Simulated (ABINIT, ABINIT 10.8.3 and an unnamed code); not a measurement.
**TiO2 (Rutile): one GW calculation in two programs**

Wanted: a cross-check of GW on TiO2 (Rutile) between programs and kinds of potentials.

Main program and level: ABINIT 10.8.3 and the unnamed code; PBE and many-body steps on it, plane waves.

## (1) The starting structure

It takes space group P4_2/mnm (No. 136, tetragonal). Conventional cell: a = 4.592 Å, b = 4.592 Å, c = 2.957 Å, α = 90.00°, β = 90.00°, γ = 90.00°. Ti has 6 O at 1.95 to 1.98 Å nearest. Nearest to O lie 3 Ti at 1.95 to 1.98 Å. Farther neighbours and most contacts between anions are not listed.

The cell and positions come from the Crystallography Open Database and are kept as given unless a step says otherwise.

## (2) Empty states on the mesh, 4×4×4 mesh, 318 bands

This step: ABINIT 10.8.3; DFT, PBE, plane waves, norm-conserving pseudopotentials.

The sums over transitions need many empty states on a uniform mesh; this step solves for them.

run.abi reads:

```
acell 3*1.0 Angstrom
rprim 
  4.592200000000 0.000000000000 0.000000000000
  0.000000000000 4.592200000000 0.000000000000
  0.000000000000 0.000000000000 2.957400000000
ntypat 2
znucl 22 8
natom 6
typat 1 1 2 2 2 2
xred 
  0.000000000000 0.000000000000 0.000000000000
  0.500000000000 0.500000000000 0.500000000000
  0.304960000000 0.304960000000 0.000000000000
  0.195040000000 0.804960000000 0.500000000000
  0.695040000000 0.695040000000 0.000000000000
  0.804960000000 0.195040000000 0.500000000000
pp_dirpath "pseudos"
pseudos "Ti.upf, O.upf"
ecut 38
ngkpt 4 4 4
nshiftk 1
shiftk 0 0 0
kptopt 1
chksymbreak 0
irdden 1
istwfk *1
nband 318
prtvol 0
optdriver 6
gwr_task "HDIAGO"
paral_kgb 0
occopt 1
indata_prefix "in"
outdata_prefix "out"
tmpdata_prefix "tmp"
```

The run is started by

```sh
$ OMP_NUM_THREADS=1 mpirun -n 16 abinit run.abi > log
```

What it wrote:

```text
.Version 10.8.3 of ABINIT. v10.8.2 released Aug 2026.

 Symmetries : space group P4_2/m n m (#136); Bravais tP (primitive tetrag.)
[... echo of the input left out ...]
== DATASET  1 ==================================================================
-   mpi_nproc: 16, omp_nthreads: 1 (-1 if OMP is not activated)

--- !DatasetInfo
iteration_state: {dtset: 1, }
dimensions: {natom: 6, nkpt: 18, mband: 318, nsppol: 1, nspinor: 1, nspden: 1, mpw: 4748, }
cutoff_energies: {ecut:  38.0, pawecutdg:  -1.0, }
[...]
Direct band gap semiconductor
 Fundamental gap:     1.917 (eV)
   VBM:     5.660 (eV) at k: [ 0.0000E+00,  0.0000E+00,  0.0000E+00]
   CBM:     7.576 (eV) at k: [ 0.0000E+00,  0.0000E+00,  0.0000E+00]
 Direct gap:         1.917 (eV) at k: [ 0.0000E+00,  0.0000E+00,  0.0000E+00]

== END DATASET(S) ==============================================================
================================================================================

 -outvars: echo values of variables after computation  --------
           etotal      0.0000000000E+00
            nband         318
             nkpt          18
          spgroup         136
 [... the other variables as echoed above ...]

 Calculation completed.
```

Run time: 4.7 min. Hardware: 16 MPI ranks of Arm Neoverse N1, shared host; peak memory 20 GiB; 76 min of CPU time.

This step gave:

* gap: 1.917 eV
* k of the valence top: 0, 0, 0
* k of the conduction bottom: 0, 0, 0
* least direct gap: 1.917 eV
* k points computed: 18
* lowest point of the top converged band, above the valence top: 146.1334 eV

On this mesh the gap is 1.917 eV.

The density comes from a self-consistent run that is not shown.

## (3) Screening, 4×4×4 mesh, 140 bands, screening to 141.5 eV

The RPA dielectric matrix is built and inverted for each q.

This step: RPA screening on PBE, plane waves, norm-conserving pseudopotentials.

run.abi, as its differences from that of step 2:

```diff
@@ -24,10 +24,11 @@
 chksymbreak 0
-irdden 1
 istwfk *1
-nband 318
-prtvol 0
-optdriver 6
-gwr_task "HDIAGO"
-paral_kgb 0
 occopt 1
+irdwfk 1
+optdriver 3
+nband 140
+ecuteps 5.2
+inclvkb 2
+awtr 1
+symchi 1
 indata_prefix "in"
```

What it wrote:

```text
.Version 10.8.3 of ABINIT. v10.8.2 released Aug 2026.

 Symmetries : space group P4_2/m n m (#136); Bravais tP (primitive tetrag.)
[... echo of the input left out ...]
== DATASET  1 ==================================================================
-   mpi_nproc: 16, omp_nthreads: 1 (-1 if OMP is not activated)

--- !DatasetInfo
iteration_state: {dtset: 1, }
dimensions: {natom: 6, nkpt: 18, mband: 140, nsppol: 1, nspinor: 1, nspden: 1, mpw: 4748, }
cutoff_energies: {ecut:  38.0, pawecutdg:  -1.0, }
electrons: {nelect:   4.80000000E+01, charge:   0.00000000E+00, occopt:   1.00000000E+00, tsmear:   1.00000000E-02, }

 SCREENING: Calculation of the susceptibility and dielectric matrices

 Based on a program developped by R.W. Godby, V. Olevano, G. Onida, and L. Reining.
 Incorporated in ABINIT by V. Olevano, G.-M. Rignanese, and M. Torrent.
.Using double precision arithmetic ; gwpc =  8

[... cell and pseudopotentials left out ...]
--------------------------------------------------------------------------------

 ==== K-mesh for the wavefunctions ====
 Number of points in the irreducible wedge :    18
[... list of points left out ...]
 Together with 16 symmetry operations and time-reversal symmetry
 yields    64 points in the full Brillouin Zone.

 ==== Q-mesh for the screening function ====
 Number of points in the irreducible wedge :    18
[... list of points left out ...]
 Together with 16 symmetry operations and time-reversal symmetry
 yields    64 points in the full Brillouin Zone.

 setmesh: FFT mesh size selected  =    36x   36x   24
          total number of points  =        31104

 vcoul_init : cutoff-mode = AUXILIARY_FUNCTION
 q-points for optical limit:   1
     1)      0.000010    0.000020    0.000030

- screening: taking advantage of time-reversal symmetry
- Maximum band index for partially occupied states nbvw = 24
- Remaining bands to be divided among processors   nbcw = 116
- Number of bands treated by each node ~7

 Number of electrons calculated from density =   48.0000; Expected =   48.0000
 average of density, n =  0.114049
 r_s =    1.2792
 omega_plasma =   32.5763 [eV]

 calculating chi0 at frequencies [eV] :
  1    0.000000E+00    0.000000E+00
  2    0.000000E+00    3.257632E+01

--------------------------------------------------------------------------------
  q-point number  1        q = ( 0.000000, 0.000000, 0.000000) [r.l.u.]
--------------------------------------------------------------------------------
[... chi0 elements left out ...]
 For q-point:  0.000010 0.000020 0.000030
  dielectric constant =   8.5540
  dielectric constant without local fields =   8.9685

  Average fulfillment of the sum rule on Im[epsilon] for q-point    1 :     62.22  [%]
[... wings left out ...]
  q-point number  2        q = ( 0.250000, 0.000000, 0.000000) [r.l.u.]
--------------------------------------------------------------------------------
[... chi0 elements left out ...]
  Average fulfillment of the sum rule on Im[epsilon] for q-point    2 :     72.98  [%]

 [... 16 further q-points ...]
```

Elapsed: 4.1 min, on 16 MPI ranks; peak memory 6.6 GiB; 65 min of CPU time.

This step gave:

```
ε∞ with local fields, on this mesh, along the program's q direction : 8.554
the same without local fields                                       : 8.969
plasma frequency                                                    : 32.58 eV
plane waves in the screening matrix                                 : 249
```

Local fields lower ε∞ by 5 %. On a Γ-centred mesh this coarse the value itself is usually too large, while a short band sum pulls it down.

## (4) ABINIT, norm-conserving, Godby-Needs plasmon pole

The self-energy is evaluated for the states that the input lists, and the levels follow from it, in one-shot runs by the linearised quasiparticle equation.

This step: G0W0 on PBE, plane waves, norm-conserving pseudopotentials.

run.abi, as its differences from that of step 3:

```diff
@@ -27,8 +27,15 @@
 irdwfk 1
-optdriver 3
+optdriver 4
 nband 140
+gwcalctyp 0
+ecutsigx 38
+symsigma 1
+nkptgw 1
+kptgw 
+  0.0000000000 0.0000000000 0.0000000000
+bdgw 
+  22 26
 ecuteps 5.2
-inclvkb 2
-awtr 1
-symchi 1
+irdscr 1
+ppmodel 1
 indata_prefix "in"
```

What it wrote:

```text
.Version 10.8.3 of ABINIT. v10.8.2 released Aug 2026.

 Symmetries : space group P4_2/m n m (#136); Bravais tP (primitive tetrag.)
[... echo of the input left out ...]
== DATASET  1 ==================================================================
-   mpi_nproc: 16, omp_nthreads: 1 (-1 if OMP is not activated)

--- !DatasetInfo
iteration_state: {dtset: 1, }
dimensions: {natom: 6, nkpt: 18, mband: 140, nsppol: 1, nspinor: 1, nspden: 1, mpw: 4748, }
cutoff_energies: {ecut:  38.0, pawecutdg:  -1.0, }
electrons: {nelect:   4.80000000E+01, charge:   0.00000000E+00, occopt:   1.00000000E+00, tsmear:   1.00000000E-02, }

 SIGMA: Calculation of the GW corrections

 Based on a program developped by R.W. Godby, V. Olevano, G. Onida, and L. Reining.
 Incorporated in ABINIT by V. Olevano, G.-M. Rignanese, and M. Torrent.
.Using double precision arithmetic ; gwpc =  8

[... cell and pseudopotentials left out ...]
--------------------------------------------------------------------------------

 ==== K-mesh for the wavefunctions ====
 Number of points in the irreducible wedge :    18
[... list of points left out ...]
 Together with 16 symmetry operations and time-reversal symmetry
 yields    64 points in the full Brillouin Zone.

 ==== Q-mesh for screening function ====
 Number of points in the irreducible wedge :    18
[... list of points left out ...]
 Together with 16 symmetry operations and time-reversal symmetry
 yields    64 points in the full Brillouin Zone.

 vcoul_init : cutoff-mode = AUXILIARY_FUNCTION
 q-points for optical limit:   1
     1)      0.000010    0.000020    0.000030
 setmesh: FFT mesh size selected  =    50x   50x   32
          total number of points  =        80000

 Number of electrons calculated from density =   48.0000; Expected =   48.0000
 average of density, n =  0.114049
 r_s =    1.2792
 omega_plasma =   32.5763 [eV]

 === KS Band Gaps ===
  >>>> For spin  1
   Minimum direct gap =   1.9166 [eV], located at k-point      :   0.0000  0.0000  0.0000
   Fundamental gap    =   1.9166 [eV], Top of valence bands at :   0.0000  0.0000  0.0000
                                       Bottom of conduction at :   0.0000  0.0000  0.0000
 SIGMA fundamental parameters:
 PLASMON POLE MODEL  1
 number of plane-waves for SigmaX                 4679
 number of plane-waves for SigmaC and W            249
 number of plane-waves for wavefunctions          4679
 number of bands                                   140
 number of independent spin polarizations            1
 number of spinorial components                      1
 number of k-points in IBZ                          18
 number of q-points in IBZ                          18
 number of symmetry operations                      16
 number of k-points in BZ                           64
 number of q-points in BZ                           64
 number of frequencies for dSigma/dE                 9
 frequency step for dSigma/dE [eV]                0.25
 number of omega for Sigma on real axis              0
 max omega for Sigma on real axis  [eV]           0.00
 zcut for avoiding poles [eV]                     0.10

 EPSILON^-1 parameters (SCR file):
 dimension of the eps^-1 matrix on file            249
 dimension of the eps^-1 matrix used               249
 number of plane-waves for wavefunctions          4679
 number of bands                                   140
 number of q-points in IBZ                          18
 number of frequencies                               2
 number of real frequencies                          1
 number of imag frequencies                          1

 matrix elements of self-energy operator (all in [eV])

 Perturbative Calculation

--- !SelfEnergy_ee
iteration_state: {dtset: 1, }
kpoint     : [   0.000,    0.000,    0.000, ]
spin       : 1
KS_gap     :    1.917
QP_gap     :    3.375
Delta_QP_KS:    1.459
data: !SigmaeeData |
     Band     E0 <VxcDFT>   SigX SigC(E0)      Z dSigC/dE  Sig(E)    E-E0       E
       22   5.208 -20.672 -25.174   4.748   0.771  -0.297 -20.483   0.189   5.397
       23   5.208 -20.672 -25.174   4.748   0.771  -0.297 -20.483   0.189   5.397
       24   5.660 -20.448 -25.098   4.929   0.765  -0.308 -20.235   0.213   5.873
       25   7.576 -20.150 -12.063  -5.939   0.779  -0.284 -18.478   1.672   9.248
       26   7.879 -19.778 -12.069  -5.685   0.780  -0.282 -18.199   1.579   9.458

== END DATASET(S) ==============================================================
================================================================================

 -outvars: echo values of variables after computation  --------
           etotal      0.0000000000E+00
            nband         140
             nkpt          18
          spgroup         136
 [... the other variables as echoed above ...]

 Calculation completed.
```

The job ended after 9.2 s (16 MPI ranks; peak memory 3.2 GiB).

This step gave:

```
G0W0 gap on the points computed              : 3.375 eV
starting gap on the mesh                     : 1.917 eV
k of the valence top                         : 0, 0, 0
k of the conduction bottom                   : 0, 0, 0
Z at the valence top                         : 0.765
Z at the conduction bottom                   : 0.779
least direct G0W0 gap on the computed points : 3.375 eV
```

The gap on the mesh goes from 1.92 eV to 3.37 eV, a correction of +1.46 eV.

## (5) Screening, 4×4×4 mesh, 140 bands, screening to 141.5 eV

This step: RPA screening on PBE, plane waves, norm-conserving pseudopotentials.

run.abi, as its differences from that of step 4:

```diff
@@ -27,15 +27,14 @@
 irdwfk 1
-optdriver 4
+optdriver 3
 nband 140
-gwcalctyp 0
-ecutsigx 38
-symsigma 1
-nkptgw 1
-kptgw 
-  0.0000000000 0.0000000000 0.0000000000
-bdgw 
-  22 26
 ecuteps 5.2
-irdscr 1
-ppmodel 1
+inclvkb 2
+awtr 1
+symchi 1
+gwcalctyp 2
+nfreqre 16
+freqremax 40 eV
+nfreqim 8
+spmeth 1
+nomegasf 120
 indata_prefix "in"
```

What it wrote:

```text
.Version 10.8.3 of ABINIT. v10.8.2 released Aug 2026.

 Symmetries : space group P4_2/m n m (#136); Bravais tP (primitive tetrag.)
[... echo of the input left out ...]
== DATASET  1 ==================================================================
-   mpi_nproc: 16, omp_nthreads: 1 (-1 if OMP is not activated)

--- !DatasetInfo
iteration_state: {dtset: 1, }
dimensions: {natom: 6, nkpt: 18, mband: 140, nsppol: 1, nspinor: 1, nspden: 1, mpw: 4748, }
cutoff_energies: {ecut:  38.0, pawecutdg:  -1.0, }
electrons: {nelect:   4.80000000E+01, charge:   0.00000000E+00, occopt:   1.00000000E+00, tsmear:   1.00000000E-02, }

 SCREENING: Calculation of the susceptibility and dielectric matrices

 Based on a program developped by R.W. Godby, V. Olevano, G. Onida, and L. Reining.
 Incorporated in ABINIT by V. Olevano, G.-M. Rignanese, and M. Torrent.
.Using double precision arithmetic ; gwpc =  8

[... cell and pseudopotentials left out ...]
--------------------------------------------------------------------------------

 ==== K-mesh for the wavefunctions ====
 Number of points in the irreducible wedge :    18
[... list of points left out ...]
 Together with 16 symmetry operations and time-reversal symmetry
 yields    64 points in the full Brillouin Zone.

 ==== Q-mesh for the screening function ====
 Number of points in the irreducible wedge :    18
[... list of points left out ...]
 Together with 16 symmetry operations and time-reversal symmetry
 yields    64 points in the full Brillouin Zone.

 setmesh: FFT mesh size selected  =    36x   36x   24
          total number of points  =        31104

 vcoul_init : cutoff-mode = AUXILIARY_FUNCTION
 q-points for optical limit:   1
     1)      0.000010    0.000020    0.000030

- screening: taking advantage of time-reversal symmetry
- Maximum band index for partially occupied states nbvw = 24
- Remaining bands to be divided among processors   nbcw = 116
- Number of bands treated by each node ~7

 Number of electrons calculated from density =   48.0000; Expected =   48.0000
 average of density, n =  0.114049
 r_s =    1.2792
 omega_plasma =   32.5763 [eV]

 calculating chi0 at frequencies [eV] :
  1    0.000000E+00    0.000000E+00
  2    2.666667E+00    0.000000E+00
  3    5.333333E+00    0.000000E+00
[...]
23    0.000000E+00    8.296623E+01
 24    0.000000E+00    1.168174E+02

--------------------------------------------------------------------------------
  q-point number  1        q = ( 0.000000, 0.000000, 0.000000) [r.l.u.]
--------------------------------------------------------------------------------
[... chi0 elements left out ...]
  [... further frequencies ...]

 No. of calculated frequencies >  15, stop printing
 For q-point:  0.000010 0.000020 0.000030
  dielectric constant =   8.7548
  dielectric constant without local fields =   9.1811

  Average fulfillment of the sum rule on Im[epsilon] for q-point    1 :     62.22  [%]
[... wings left out ...]
  q-point number  2        q = ( 0.250000, 0.000000, 0.000000) [r.l.u.]
--------------------------------------------------------------------------------
[... chi0 elements left out ...]
  [... further frequencies ...]

 No. of calculated frequencies >  15, stop printing
  Average fulfillment of the sum rule on Im[epsilon] for q-point    2 :     72.98  [%]

 [... 16 further q-points ...]
```

Elapsed: 5.1 min, on 16 MPI ranks; peak memory 7.8 GiB; 81 min of CPU time.

Numbers from this step:

```yaml
eps_infinity_with_local_fields_on_this_mesh_along_the_program_s_q_direction: 8.755
the_same_without_local_fields: 9.181
plasma_frequency: 32.58 eV
plane_waves_in_the_screening_matrix: 249
```

[end of part 1 of 2]

[Paths, hosts, dates, memory and timing lines, banners, echoed tables and standing remarks are left out of the program output.]

[Logs are printed without paths, hosts, clocks, repeated set-up lines and the standing remarks that a program may print on its own settings, such as how far it seeks lower states.]

[Runs of the session that timed out or met a known fault of the program may be left out.]

[Hosts, paths, dates, database ids (printed as entryN), source tags and the programs' standing remarks are cut or masked in the printed files.]

[G0W0 gaps are taken among the corrected bands and points alone; a level outside them can change the order at an edge.]

[Where the unnamed code stands beside ABINIT at settings called matched, ABINIT's density can come from a denser mesh and the files from another edition; pairs whose starting gaps differed by over 0.03 eV were left out, so agreement reads better than it is.]
